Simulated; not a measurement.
MoP (P-6m2): the Drude term of Re ε in the infrared

Re ε of MoP (P-6m2) along x at low photon energies is read from one computed spectrum; the carriers' damping was typed as γ = 0.05 eV. x, y and z are the Cartesian axes of the input cell.

Cell: a, b, c = 3.223, 3.223, 3.191 Å (primitive vectors), 2 atoms.

Method: LDA, independent particles, k-mesh 12×12×9 with interpolation inside its cells, Gaussian parameter 0.1 eV.

Launch of the response step: `dft run input.yaml --threads 4 --pin off --max-ram 8192MiB --backend cpu --events-out ev --progress --plain --runs-dir out`. The run took 49 s, on 4 threads of Intel(R) Xeon(R) Processor @ 2.70GHz, with other jobs on the host.

| photon energy E (eV) | wavelength (µm) | Re ε |
| --- | --- | --- |
| 0.25 | 4.96 | -384.6 |
| 0.30 | 4.13 | -262.1 |
| 0.35 | 3.54 | -186.7 |
| 0.40 | 3.10 | ? |
| 0.50 | 2.48 | -77.0 |
| 0.60 | 2.07 | -42.6 |
| 0.70 | 1.77 | -23.8 |

A Drude term over a constant background gives Re ε = ε_b − ωp²/(E² + γ²), linear in 1/(E² + γ²).

Working, on the rows shown:

| x = 1/(E² + γ²) (eV⁻²) | y = Re ε |
| --- | --- |
| 15.3846 | -384.6 |
| 10.8108 | -262.1 |
| 8 | -186.7 |
| 3.9604 | -77 |
| 2.75862 | -42.6 |
| 2.03046 | -23.8 |

Means: x̄ = 7.1575, ȳ = -162.8. Σ(x − x̄)(y − ȳ) = -3723, Σ(x − x̄)² = 137.6. Slope = -3723 / 137.6 = -27.06; intercept = ȳ − slope · x̄ = 30.878. The line misses the rows shown by at most 1.2.

Question: What does the fit predict for the withheld row, and how well does it do?

Answer: At x = 6.1538 the line gives y = -135.64. The run gave -137.0, so the interpolation is off by 1.4, 0.4 % of the range in the table.

Refitted with all rows, the slope is -27.05 and the intercept 30.625. These give ωp = √(−slope) = 5.20 eV, against 5.18 eV from the program's Fermi-surface sum, and a background ε_b = 30.6 from interband transitions. The values come from a sum over the points of one k-mesh and carry its error, which is largest for Fermi-surface quantities. Spin-orbit coupling is left out.
